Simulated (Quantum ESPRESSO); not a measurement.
# GaP: band edges against volume

How do the gap and the masses of GaP follow its volume? The cell was relaxed beforehand at this level; its volume lies 1.1 % under that of the starting entry.

Program: Quantum ESPRESSO 7.5. Level of theory: DFT PBEsol, scalar-relativistic, plane waves, GBRV ultrasoft pseudopotentials. Results are calculated unless marked as measured.

Report form: the programs' logs are mostly left out.

## (1) Starting point

The structure is cubic, space group F-43m (No. 216). Conventional cell: a = 5.430 Å, b = 5.430 Å, c = 5.430 Å, α = 90.00°, β = 90.00°, γ = 90.00°. Nearest to Ga lie 4 P at 2.35 Å. Nearest to P lie 4 Ga at 2.35 Å. Farther neighbours are not listed.

## (2) Ground state

The ground state of the cell from which the strained cells are made.

Contents of scf.in:

```
 &control
    calculation='scf',
    prefix='x',
    outdir='./tmp',
    pseudo_dir='./pseudo',
    tprnfor=.true.,
    tstress=.true.,
 /
 &system
    ibrav=0,
    nat=2,
    ntyp=2,
    ecutwfc=45.0,
    ecutrho=270.0,
    occupations='fixed',
    nbnd=14,
 /
 &electrons
    conv_thr=1.0d-12,
    mixing_beta=0.7,
    electron_maxstep=100,
 /
ATOMIC_SPECIES
 Ga     69.7230  Ga.upf
 P      30.9738  P.upf
CELL_PARAMETERS angstrom
     0.000000000    2.714873575    2.714873575
     2.714873575    0.000000000    2.714873575
     2.714873575    2.714873575    0.000000000
ATOMIC_POSITIONS crystal
 Ga     0.000000000   0.000000000   0.000000000
 P      0.750000000   0.750000000   0.750000000
K_POINTS automatic
 8 8 8 0 0 0
```

Launch:

```bash
$ OMP_NUM_THREADS=1 mpirun -n 3 pw.x -nk 3 -in scf.in > scf.out
```

Elapsed: 11 s, on 3 MPI ranks of Intel Xeon at 2.80GHz (Skylake/Cascade Lake), shared host; peak memory 0.08 GiB.

This step gave:

| Quantity | Value |
| --- | --- |
| free energy | -5857.6730 eV |
| energy per atom | -2928.8365 eV |
| volume per atom | 20.01 Å³ |
| pressure | -0.02200 GPa |
| gap on the ground-state mesh | 1.494 eV |

At this level the gap is 1.49 eV on the k-mesh of the self-consistent run, which can miss the band edges.

## (3) Cell, V/V0 = 1

The unstrained member of the series.

scf.in: that of step 2 with these lines changed.

```diff
@@ -14,7 +14,8 @@
     ecutrho=270.0,
-    occupations='fixed',
-    nbnd=14,
+    occupations='smearing',
+    smearing='gaussian',
+    degauss=0.001,
  /
  &electrons
-    conv_thr=1.0d-12,
+    conv_thr=1.0d-10,
     mixing_beta=0.7,
```

Wall time 10 s (3 MPI ranks); peak memory 0.08 GiB.

The pressure is -0.02 GPa.

The run ends at a pressure of -0.02 GPa.

## (4) Band edges, V/V0 = 1

The curvature is taken from levels at small steps around each extremum, in 13 directions and at two step lengths.

Contents of bands.in:

```
 &control
  verbosity = 'high'
    calculation='bands',
    prefix='x',
    outdir='./tmp',
    pseudo_dir='./pseudo',
 /
 &system
  nbnd = 20
    ibrav=0,
    nat=2,
    ntyp=2,
    ecutwfc=45.0,
    ecutrho=270.0,
    occupations='smearing',
    smearing='gaussian',
    degauss=0.001,
 /
 &electrons
  diago_full_acc = .true.
  diago_thr_init = 1.0d-9
    conv_thr=1.0d-10,
    mixing_beta=0.7,
    electron_maxstep=100,
 /
ATOMIC_SPECIES
 Ga     69.7230  Ga.upf
 P      30.9738  P.upf
CELL_PARAMETERS angstrom
     0.000000000    2.714873575    2.714873575
     2.714873575    0.000000000    2.714873575
     2.714873575    2.714873575    0.000000000
ATOMIC_POSITIONS crystal
 Ga     0.000000000   0.000000000   0.000000000
 P      0.750000000   0.750000000   0.750000000
K_POINTS crystal
 212
   0.000000000  0.429817959  0.429817959 1
   0.000000000  0.447101381  0.447101381 1
   0.017283422  0.429817959  0.447101381 1
   0.017283422  0.447101381  0.429817959 1
   0.012221225  0.442039184  0.454260409 1
  -0.012221225  0.442039184  0.429817959 1
   0.012221225  0.454260409  0.442039184 1
  -0.012221225  0.429817959  0.442039184 1
      [... 204 more points cut here ...]
```

Launch:

```bash
$ OMP_NUM_THREADS=1 mpirun -n 3 pw.x -nk 3 -in bands.in > bands.out
```

Run time: 31 s. Hardware: 3 MPI ranks; peak memory 0.08 GiB.

Principal masses from central differences at 0.008 and 0.03 1/Å; none where several bands meet, where no mass tensor could be fitted or where the gap at the point is too small for a parabola; 0.04 and 0.08 1/Å away from Γ, extrapolated to zero step, since the plane-wave count jumps with k. Band extrema:

| band | point | k1 | k2 | k3 | valleys in the zone | degeneracy | E - E_VBM (eV) | direct gap there (eV) | m1 (m_e) | m2 (m_e) | m3 (m_e) | DOS mass of one valley (m_e) | conductivity mass (m_e) | non-parabolicity (1/eV) |
| --- | --- | --- | --- | --- | --- | --- | --- | --- | --- | --- | --- | --- | --- | --- |
| conduction | Γ-X 0.86 | 0 | 0.4298 | 0.4298 | 6 | 1 | 1.447 | 4.112 | 0.224 | 0.224 | 1.11 | 0.382 | 0.305 | - |
| conduction | L | 0 | 0 | 0.5 | 4 | 1 | 1.617 | 2.761 | 0.132 | 0.132 | 1.8 | 0.316 | 0.192 | - |
| conduction | Γ | 0 | 0 | 0 | 1 | 1 | 1.835 | 1.835 | 0.113 | 0.113 | 0.113 | 0.113 | 0.113 | 0.8 |
| valence | Γ | 0 | 0 | 0 | 1 | 3 | 0 | 1.835 | - | - | - | - | - | - |

The gap is 1.447 eV. Spin–orbit coupling, left out, would remix the top valence bands.

## (5) Cell, V/V0 = 0.98

The volume is imposed; shape and ions relax where symmetry leaves them free.

The cell differs from the one that the last finished run ended in (a 3.839 → 3.814 Å, b 3.839 → 3.814 Å, c 3.839 → 3.814 Å).

scf.in: that of step 3 with these lines changed.

```diff
@@ -27,5 +27,5 @@
 CELL_PARAMETERS angstrom
-     0.000000000    2.714873575    2.714873575
-     2.714873575    0.000000000    2.714873575
-     2.714873575    2.714873575    0.000000000
+     0.000000000    2.696652398    2.696652398
+     2.696652398    0.000000000    2.696652398
+     2.696652398    2.696652398    0.000000000
 ATOMIC_POSITIONS crystal
```

Launch:

```bash
$ OMP_NUM_THREADS=1 mpirun -n 3 pw.x -nk 3 -in scf.in > scf.out
```

Elapsed: 9.2 s, on 3 MPI ranks; peak memory 0.19 GiB; 26 s of CPU time.

The pressure is 1.79 GPa.

The run ends at a pressure of 1.79 GPa.

## (6) Band edges, V/V0 = 0.98

Contents of bands.in:

```
 &control
  verbosity = 'high'
    calculation='bands',
    prefix='x',
    outdir='./tmp',
    pseudo_dir='./pseudo',
 /
 &system
  nbnd = 20
    ibrav=0,
    nat=2,
    ntyp=2,
    ecutwfc=45.0,
    ecutrho=270.0,
    occupations='smearing',
    smearing='gaussian',
    degauss=0.001,
 /
 &electrons
  diago_full_acc = .true.
  diago_thr_init = 1.0d-9
    conv_thr=1.0d-10,
    mixing_beta=0.7,
    electron_maxstep=100,
 /
ATOMIC_SPECIES
 Ga     69.7230  Ga.upf
 P      30.9738  P.upf
CELL_PARAMETERS angstrom
     0.000000000    2.696652398    2.696652398
     2.696652398    0.000000000    2.696652398
     2.696652398    2.696652398    0.000000000
ATOMIC_POSITIONS crystal
 Ga     0.000000000   0.000000000   0.000000000
 P      0.750000000   0.750000000   0.750000000
K_POINTS crystal
 212
   0.000000000  0.432461712  0.432461712 1
   0.000000000  0.449629134  0.449629134 1
   0.017167422  0.432461712  0.449629134 1
   0.017167422  0.449629134  0.432461712 1
   0.012139201  0.444600913  0.456740114 1
  -0.012139201  0.444600913  0.432461712 1
   0.012139201  0.456740114  0.444600913 1
  -0.012139201  0.432461712  0.444600913 1
      [... 204 more points cut here ...]
```

Launch:

```bash
$ OMP_NUM_THREADS=1 mpirun -n 3 pw.x -nk 3 -in bands.in > bands.out
```

It took 23 s on 3 MPI ranks; peak memory 0.19 GiB.

Principal masses from central differences at 0.008 and 0.03 1/Å; none where several bands meet, where no mass tensor could be fitted or where the gap at the point is too small for a parabola; 0.04 and 0.08 1/Å away from Γ, extrapolated to zero step, since the plane-wave count jumps with k. Band extrema:

| band | point | k1 | k2 | k3 | valleys in the zone | degeneracy | E - E_VBM (eV) | direct gap there (eV) | m1 (m_e) | m2 (m_e) | m3 (m_e) | DOS mass of one valley (m_e) | conductivity mass (m_e) | non-parabolicity (1/eV) |
| --- | --- | --- | --- | --- | --- | --- | --- | --- | --- | --- | --- | --- | --- | --- |
| conduction | Γ-X 0.86 | 0 | 0.4325 | 0.4325 | 6 | 1 | 1.409 | 4.152 | 0.223 | 0.223 | 1.16 | 0.386 | 0.305 | - |
| conduction | L | 0 | 0.5 | 0 | 4 | 1 | 1.678 | 2.853 | 0.134 | 0.134 | 1.81 | 0.319 | 0.194 | - |
| conduction | Γ | 0 | 0 | 0 | 1 | 1 | 2.001 | 2.001 | 0.121 | 0.121 | 0.121 | 0.121 | 0.121 | - |
| valence | Γ | 0 | 0 | 0 | 1 | 3 | 0 | 2.001 | - | - | - | - | - | - |

The gap is 1.409 eV, -38 meV against the first member of the series.

## (7) Cell, V/V0 = 1.02

The cell differs from the one that the last finished run ended in (a 3.814 → 3.865 Å, b 3.814 → 3.865 Å, c 3.814 → 3.865 Å).

scf.in: that of step 5 with these lines changed.

```diff
@@ -27,5 +27,5 @@
 CELL_PARAMETERS angstrom
-     0.000000000    2.696652398    2.696652398
-     2.696652398    0.000000000    2.696652398
-     2.696652398    2.696652398    0.000000000
+     0.000000000    2.732853394    2.732853394
+     2.732853394    0.000000000    2.732853394
+     2.732853394    2.732853394    0.000000000
 ATOMIC_POSITIONS crystal
```

Launch:

```bash
$ OMP_NUM_THREADS=1 mpirun -n 3 pw.x -nk 3 -in scf.in > scf.out
```

Elapsed: 9 s, on 3 MPI ranks; peak memory 0.19 GiB.

The pressure is -1.66 GPa.

The run ends at a pressure of -1.66 GPa.

## (8) Band edges, V/V0 = 1.02

Contents of bands.in:

```
 &control
  verbosity = 'high'
    calculation='bands',
    prefix='x',
    outdir='./tmp',
    pseudo_dir='./pseudo',
 /
 &system
  nbnd = 20
    ibrav=0,
    nat=2,
    ntyp=2,
    ecutwfc=45.0,
    ecutrho=270.0,
    occupations='smearing',
    smearing='gaussian',
    degauss=0.001,
 /
 &electrons
  diago_full_acc = .true.
  diago_thr_init = 1.0d-9
    conv_thr=1.0d-10,
    mixing_beta=0.7,
    electron_maxstep=100,
 /
ATOMIC_SPECIES
 Ga     69.7230  Ga.upf
 P      30.9738  P.upf
CELL_PARAMETERS angstrom
     0.000000000    2.732853394    2.732853394
     2.732853394    0.000000000    2.732853394
     2.732853394    2.732853394    0.000000000
ATOMIC_POSITIONS crystal
 Ga     0.000000000   0.000000000   0.000000000
 P      0.750000000   0.750000000   0.750000000
K_POINTS crystal
 212
   0.000000000  0.429007856  0.429007856 1
   0.000000000  0.446405741  0.446405741 1
   0.017397885  0.429007856  0.446405741 1
   0.017397885  0.446405741  0.429007856 1
   0.012302163  0.441310018  0.453612181 1
  -0.012302163  0.441310018  0.429007856 1
   0.012302163  0.453612181  0.441310018 1
  -0.012302163  0.429007856  0.441310018 1
      [... 204 more points cut here ...]
```

Launch:

```bash
$ OMP_NUM_THREADS=1 mpirun -n 3 pw.x -nk 3 -in bands.in > bands.out
```

The job ended after 25 s (3 MPI ranks; peak memory 0.19 GiB).

Principal masses from central differences at 0.008 and 0.03 1/Å; none where several bands meet, where no mass tensor could be fitted or where the gap at the point is too small for a parabola; 0.04 and 0.08 1/Å away from Γ, extrapolated to zero step, since the plane-wave count jumps with k. Band extrema:

| band | point | k1 | k2 | k3 | valleys in the zone | degeneracy | E - E_VBM (eV) | direct gap there (eV) | m1 (m_e) | m2 (m_e) | m3 (m_e) | DOS mass of one valley (m_e) | conductivity mass (m_e) | non-parabolicity (1/eV) |
| --- | --- | --- | --- | --- | --- | --- | --- | --- | --- | --- | --- | --- | --- | --- |
| conduction | Γ-X 0.86 | 0 | 0.429 | 0.429 | 6 | 1 | 1.482 | 4.078 | 0.226 | 0.226 | 1.08 | 0.38 | 0.307 | - |
| conduction | L | 0 | 0.5 | 0 | 4 | 1 | 1.557 | 2.673 | 0.131 | 0.131 | 1.79 | 0.313 | 0.19 | - |
| conduction | Γ | 0 | 0 | 0 | 1 | 1 | 1.673 | 1.673 | 0.104 | 0.104 | 0.104 | 0.104 | 0.104 | 0.83 |
| valence | Γ | 0 | 0 | 0 | 1 | 3 | 0 | 1.673 | - | - | - | - | - | - |

The gap is 1.482 eV, +35 meV against the first member of the series.

## (9) Cell, V/V0 = 0.96

The cell differs from the one that the last finished run ended in (a 3.865 → 3.788 Å, b 3.865 → 3.788 Å, c 3.865 → 3.788 Å).

scf.in: that of step 7 with these lines changed.

```diff
@@ -27,5 +27,5 @@
 CELL_PARAMETERS angstrom
-     0.000000000    2.732853394    2.732853394
-     2.732853394    0.000000000    2.732853394
-     2.732853394    2.732853394    0.000000000
+     0.000000000    2.678181596    2.678181596
+     2.678181596    0.000000000    2.678181596
+     2.678181596    2.678181596    0.000000000
 ATOMIC_POSITIONS crystal
```

Launch:

```bash
$ OMP_NUM_THREADS=1 mpirun -n 3 pw.x -nk 3 -in scf.in > scf.out
```

Elapsed: 8.2 s, on 3 MPI ranks; peak memory 0.2 GiB; 24 s of CPU time.

The pressure is 3.84 GPa.

The run ends at a pressure of 3.84 GPa.

## (10) Band edges, V/V0 = 0.96

Contents of bands.in:

```
 &control
  verbosity = 'high'
    calculation='bands',
    prefix='x',
    outdir='./tmp',
    pseudo_dir='./pseudo',
 /
 &system
  nbnd = 20
    ibrav=0,
    nat=2,
    ntyp=2,
    ecutwfc=45.0,
    ecutrho=270.0,
    occupations='smearing',
    smearing='gaussian',
    degauss=0.001,
 /
 &electrons
  diago_full_acc = .true.
  diago_thr_init = 1.0d-9
    conv_thr=1.0d-10,
    mixing_beta=0.7,
    electron_maxstep=100,
 /
ATOMIC_SPECIES
 Ga     69.7230  Ga.upf
 P      30.9738  P.upf
CELL_PARAMETERS angstrom
     0.000000000    2.678181596    2.678181596
     2.678181596    0.000000000    2.678181596
     2.678181596    2.678181596    0.000000000
ATOMIC_POSITIONS crystal
 Ga     0.000000000   0.000000000   0.000000000
 P      0.750000000   0.750000000   0.750000000
K_POINTS crystal
 212
   0.000000000  0.433629313  0.433629313 1
   0.000000000  0.450679147  0.450679147 1
   0.017049834  0.433629313  0.450679147 1
   0.017049834  0.450679147  0.433629313 1
   0.012056053  0.445685366  0.457741419 1
  -0.012056053  0.445685366  0.433629313 1
   0.012056053  0.457741419  0.445685366 1
  -0.012056053  0.433629313  0.445685366 1
      [... 204 more points cut here ...]
```

Launch:

```bash
$ OMP_NUM_THREADS=1 mpirun -n 3 pw.x -nk 3 -in bands.in > bands.out
```

The job ended after 19 s (3 MPI ranks; peak memory 0.2 GiB).

Principal masses from central differences at 0.008 and 0.03 1/Å; none where several bands meet, where no mass tensor could be fitted or where the gap at the point is too small for a parabola; 0.04 and 0.08 1/Å away from Γ, extrapolated to zero step, since the plane-wave count jumps with k. Band extrema:

| band | point | k1 | k2 | k3 | valleys in the zone | degeneracy | E - E_VBM (eV) | direct gap there (eV) | m1 (m_e) | m2 (m_e) | m3 (m_e) | DOS mass of one valley (m_e) | conductivity mass (m_e) | non-parabolicity (1/eV) |
| --- | --- | --- | --- | --- | --- | --- | --- | --- | --- | --- | --- | --- | --- | --- |
| conduction | Γ-X 0.87 | 0 | 0.4336 | 0.4336 | 6 | 1 | 1.369 | 4.188 | 0.221 | 0.221 | 1.2 | 0.389 | 0.304 | - |
| conduction | L | 0 | 0.5 | 0 | 4 | 1 | 1.74 | 2.947 | 0.135 | 0.135 | 1.82 | 0.322 | 0.196 | - |
| conduction | Γ | 0 | 0 | 0 | 1 | 1 | 2.172 | 2.172 | 0.129 | 0.129 | 0.129 | 0.129 | 0.129 | - |
| valence | Γ | 0 | 0 | 0 | 1 | 3 | 0 | 2.172 | - | - | - | - | - | - |

The gap is 1.369 eV, -78 meV against the first member of the series.

## (11) Cell, V/V0 = 1.04

The cell differs from the one that the last finished run ended in (a 3.788 → 3.890 Å, b 3.788 → 3.890 Å, c 3.788 → 3.890 Å).

scf.in: that of step 9 with these lines changed.

```diff
@@ -27,5 +27,5 @@
 CELL_PARAMETERS angstrom
-     0.000000000    2.678181596    2.678181596
-     2.678181596    0.000000000    2.678181596
-     2.678181596    2.678181596    0.000000000
+     0.000000000    2.750599693    2.750599693
+     2.750599693    0.000000000    2.750599693
+     2.750599693    2.750599693    0.000000000
 ATOMIC_POSITIONS crystal
```

Launch:

```bash
$ OMP_NUM_THREADS=1 mpirun -n 3 pw.x -nk 3 -in scf.in > scf.out
```

It took 7.2 s on 3 MPI ranks; peak memory 0.2 GiB; 21 s of CPU time.

The pressure is -3.11 GPa.

The run ends at a pressure of -3.11 GPa.

## (12) Band edges, V/V0 = 1.04

Contents of bands.in:

```
 &control
  verbosity = 'high'
    calculation='bands',
    prefix='x',
    outdir='./tmp',
    pseudo_dir='./pseudo',
 /
 &system
  nbnd = 20
    ibrav=0,
    nat=2,
    ntyp=2,
    ecutwfc=45.0,
    ecutrho=270.0,
    occupations='smearing',
    smearing='gaussian',
    degauss=0.001,
 /
 &electrons
  diago_full_acc = .true.
  diago_thr_init = 1.0d-9
    conv_thr=1.0d-10,
    mixing_beta=0.7,
    electron_maxstep=100,
 /
ATOMIC_SPECIES
 Ga     69.7230  Ga.upf
 P      30.9738  P.upf
CELL_PARAMETERS angstrom
     0.000000000    2.750599693    2.750599693
     2.750599693    0.000000000    2.750599693
     2.750599693    2.750599693    0.000000000
ATOMIC_POSITIONS crystal
 Ga     0.000000000   0.000000000   0.000000000
 P      0.750000000   0.750000000   0.750000000
K_POINTS crystal
 212
   0.000000000  0.427417430  0.427417430 1
   0.000000000  0.444928292  0.444928292 1
   0.017510862  0.427417430  0.444928292 1
   0.017510862  0.444928292  0.427417430 1
   0.012382049  0.439799479  0.452181528 1
  -0.012382049  0.439799479  0.427417430 1
   0.012382049  0.452181528  0.439799479 1
  -0.012382049  0.427417430  0.439799479 1
      [... 204 more points cut here ...]
```

Launch:

```bash
$ OMP_NUM_THREADS=1 mpirun -n 3 pw.x -nk 3 -in bands.in > bands.out
```

It took 23 s on 3 MPI ranks; peak memory 0.2 GiB; 68 s of CPU time.

Principal masses from central differences at 0.008 and 0.03 1/Å; none where several bands meet, where no mass tensor could be fitted or where the gap at the point is too small for a parabola; 0.04 and 0.08 1/Å away from Γ, extrapolated to zero step, since the plane-wave count jumps with k. Band extrema:

| band | point | k1 | k2 | k3 | valleys in the zone | degeneracy | E - E_VBM (eV) | direct gap there (eV) | m1 (m_e) | m2 (m_e) | m3 (m_e) | DOS mass of one valley (m_e) | conductivity mass (m_e) | non-parabolicity (1/eV) |
| --- | --- | --- | --- | --- | --- | --- | --- | --- | --- | --- | --- | --- | --- | --- |
| conduction | Γ-X 0.85 | 0 | 0.4274 | 0.4274 | 6 | 1 | 1.514 | 4.042 | 0.228 | 0.228 | 1.04 | 0.378 | 0.308 | - |
| conduction | L | 0 | 0.5 | 0 | 4 | 1 | 1.499 | 2.587 | 0.13 | 0.13 | 1.78 | 0.31 | 0.188 | - |
| conduction | Γ | 0 | 0 | 0 | 1 | 1 | 1.516 | 1.516 | 0.0962 | 0.0962 | 0.0962 | 0.0962 | 0.0962 | 0.86 |
| valence | Γ | 0 | 0 | 0 | 1 | 3 | 0 | 1.516 | - | - | - | - | - | - |

The gap is 1.499 eV, +52 meV against the first member of the series.

## (13) Cell, V/V0 = 0.94

The cell differs from the one that the last finished run ended in (a 3.890 → 3.761 Å, b 3.890 → 3.761 Å, c 3.890 → 3.761 Å).

scf.in: that of step 11 with these lines changed.

```diff
@@ -27,5 +27,5 @@
 CELL_PARAMETERS angstrom
-     0.000000000    2.750599693    2.750599693
-     2.750599693    0.000000000    2.750599693
-     2.750599693    2.750599693    0.000000000
+     0.000000000    2.659452441    2.659452441
+     2.659452441    0.000000000    2.659452441
+     2.659452441    2.659452441    0.000000000
 ATOMIC_POSITIONS crystal
```

Launch:

```bash
$ OMP_NUM_THREADS=1 mpirun -n 3 pw.x -nk 3 -in scf.in > scf.out
```

The job ended after 8.2 s (3 MPI ranks; peak memory 0.21 GiB).

The pressure is 6.12 GPa.

The run ends at a pressure of 6.12 GPa.

## (14) Band edges, V/V0 = 0.94

Contents of bands.in:

```
 &control
  verbosity = 'high'
    calculation='bands',
    prefix='x',
    outdir='./tmp',
    pseudo_dir='./pseudo',
 /
 &system
  nbnd = 20
    ibrav=0,
    nat=2,
    ntyp=2,
    ecutwfc=45.0,
    ecutrho=270.0,
    occupations='smearing',
    smearing='gaussian',
    degauss=0.001,
 /
 &electrons
  diago_full_acc = .true.
  diago_thr_init = 1.0d-9
    conv_thr=1.0d-10,
    mixing_beta=0.7,
    electron_maxstep=100,
 /
ATOMIC_SPECIES
 Ga     69.7230  Ga.upf
 P      30.9738  P.upf
CELL_PARAMETERS angstrom
     0.000000000    2.659452441    2.659452441
     2.659452441    0.000000000    2.659452441
     2.659452441    2.659452441    0.000000000
ATOMIC_POSITIONS crystal
 Ga     0.000000000   0.000000000   0.000000000
 P      0.750000000   0.750000000   0.750000000
K_POINTS crystal
 212
   0.000000000  0.435692983  0.435692983 1
   0.000000000  0.452623583  0.452623583 1
   0.016930600  0.435692983  0.452623583 1
   0.016930600  0.452623583  0.435692983 1
   0.011971742  0.447664725  0.459636468 1
  -0.011971742  0.447664725  0.435692983 1
   0.011971742  0.459636468  0.447664725 1
  -0.011971742  0.435692983  0.447664725 1
      [... 204 more points cut here ...]
```

Launch:

```bash
$ OMP_NUM_THREADS=1 mpirun -n 3 pw.x -nk 3 -in bands.in > bands.out
```

Elapsed: 25 s, on 3 MPI ranks; peak memory 0.21 GiB; 73 s of CPU time.

Principal masses from central differences at 0.008 and 0.03 1/Å; none where several bands meet, where no mass tensor could be fitted or where the gap at the point is too small for a parabola; 0.04 and 0.08 1/Å away from Γ, extrapolated to zero step, since the plane-wave count jumps with k. Band extrema:

| band | point | k1 | k2 | k3 | valleys in the zone | degeneracy | E - E_VBM (eV) | direct gap there (eV) | m1 (m_e) | m2 (m_e) | m3 (m_e) | DOS mass of one valley (m_e) | conductivity mass (m_e) | non-parabolicity (1/eV) |
| --- | --- | --- | --- | --- | --- | --- | --- | --- | --- | --- | --- | --- | --- | --- |
| conduction | Γ-X 0.87 | 0 | 0.4357 | 0.4357 | 6 | 1 | 1.325 | 4.228 | 0.22 | 0.22 | 1.27 | 0.394 | 0.304 | - |
| conduction | L | 0 | 0.5 | 0 | 4 | 1 | 1.804 | 3.045 | 0.137 | 0.137 | 1.85 | 0.326 | 0.198 | - |
| conduction | Γ | 0 | 0 | 0 | 1 | 1 | 2.348 | 2.348 | 0.137 | 0.137 | 0.137 | 0.137 | 0.137 | - |
| valence | Γ | 0 | 0 | 0 | 1 | 3 | 0 | 2.348 | - | - | - | - | - | - |

The gap is 1.325 eV, -122 meV against the first member of the series.

(Part 1 of 2 ends here.)

[Launcher and loader lines and one remark on files are left out of these logs.]

[Logs are printed without paths, hosts, clocks, repeated set-up lines and the standing remarks that a program may print on its own settings, such as how far it seeks lower states.]

[Hosts, paths, dates, database ids (printed as entryN), source tags and the programs' standing remarks are cut or masked in the printed files.]
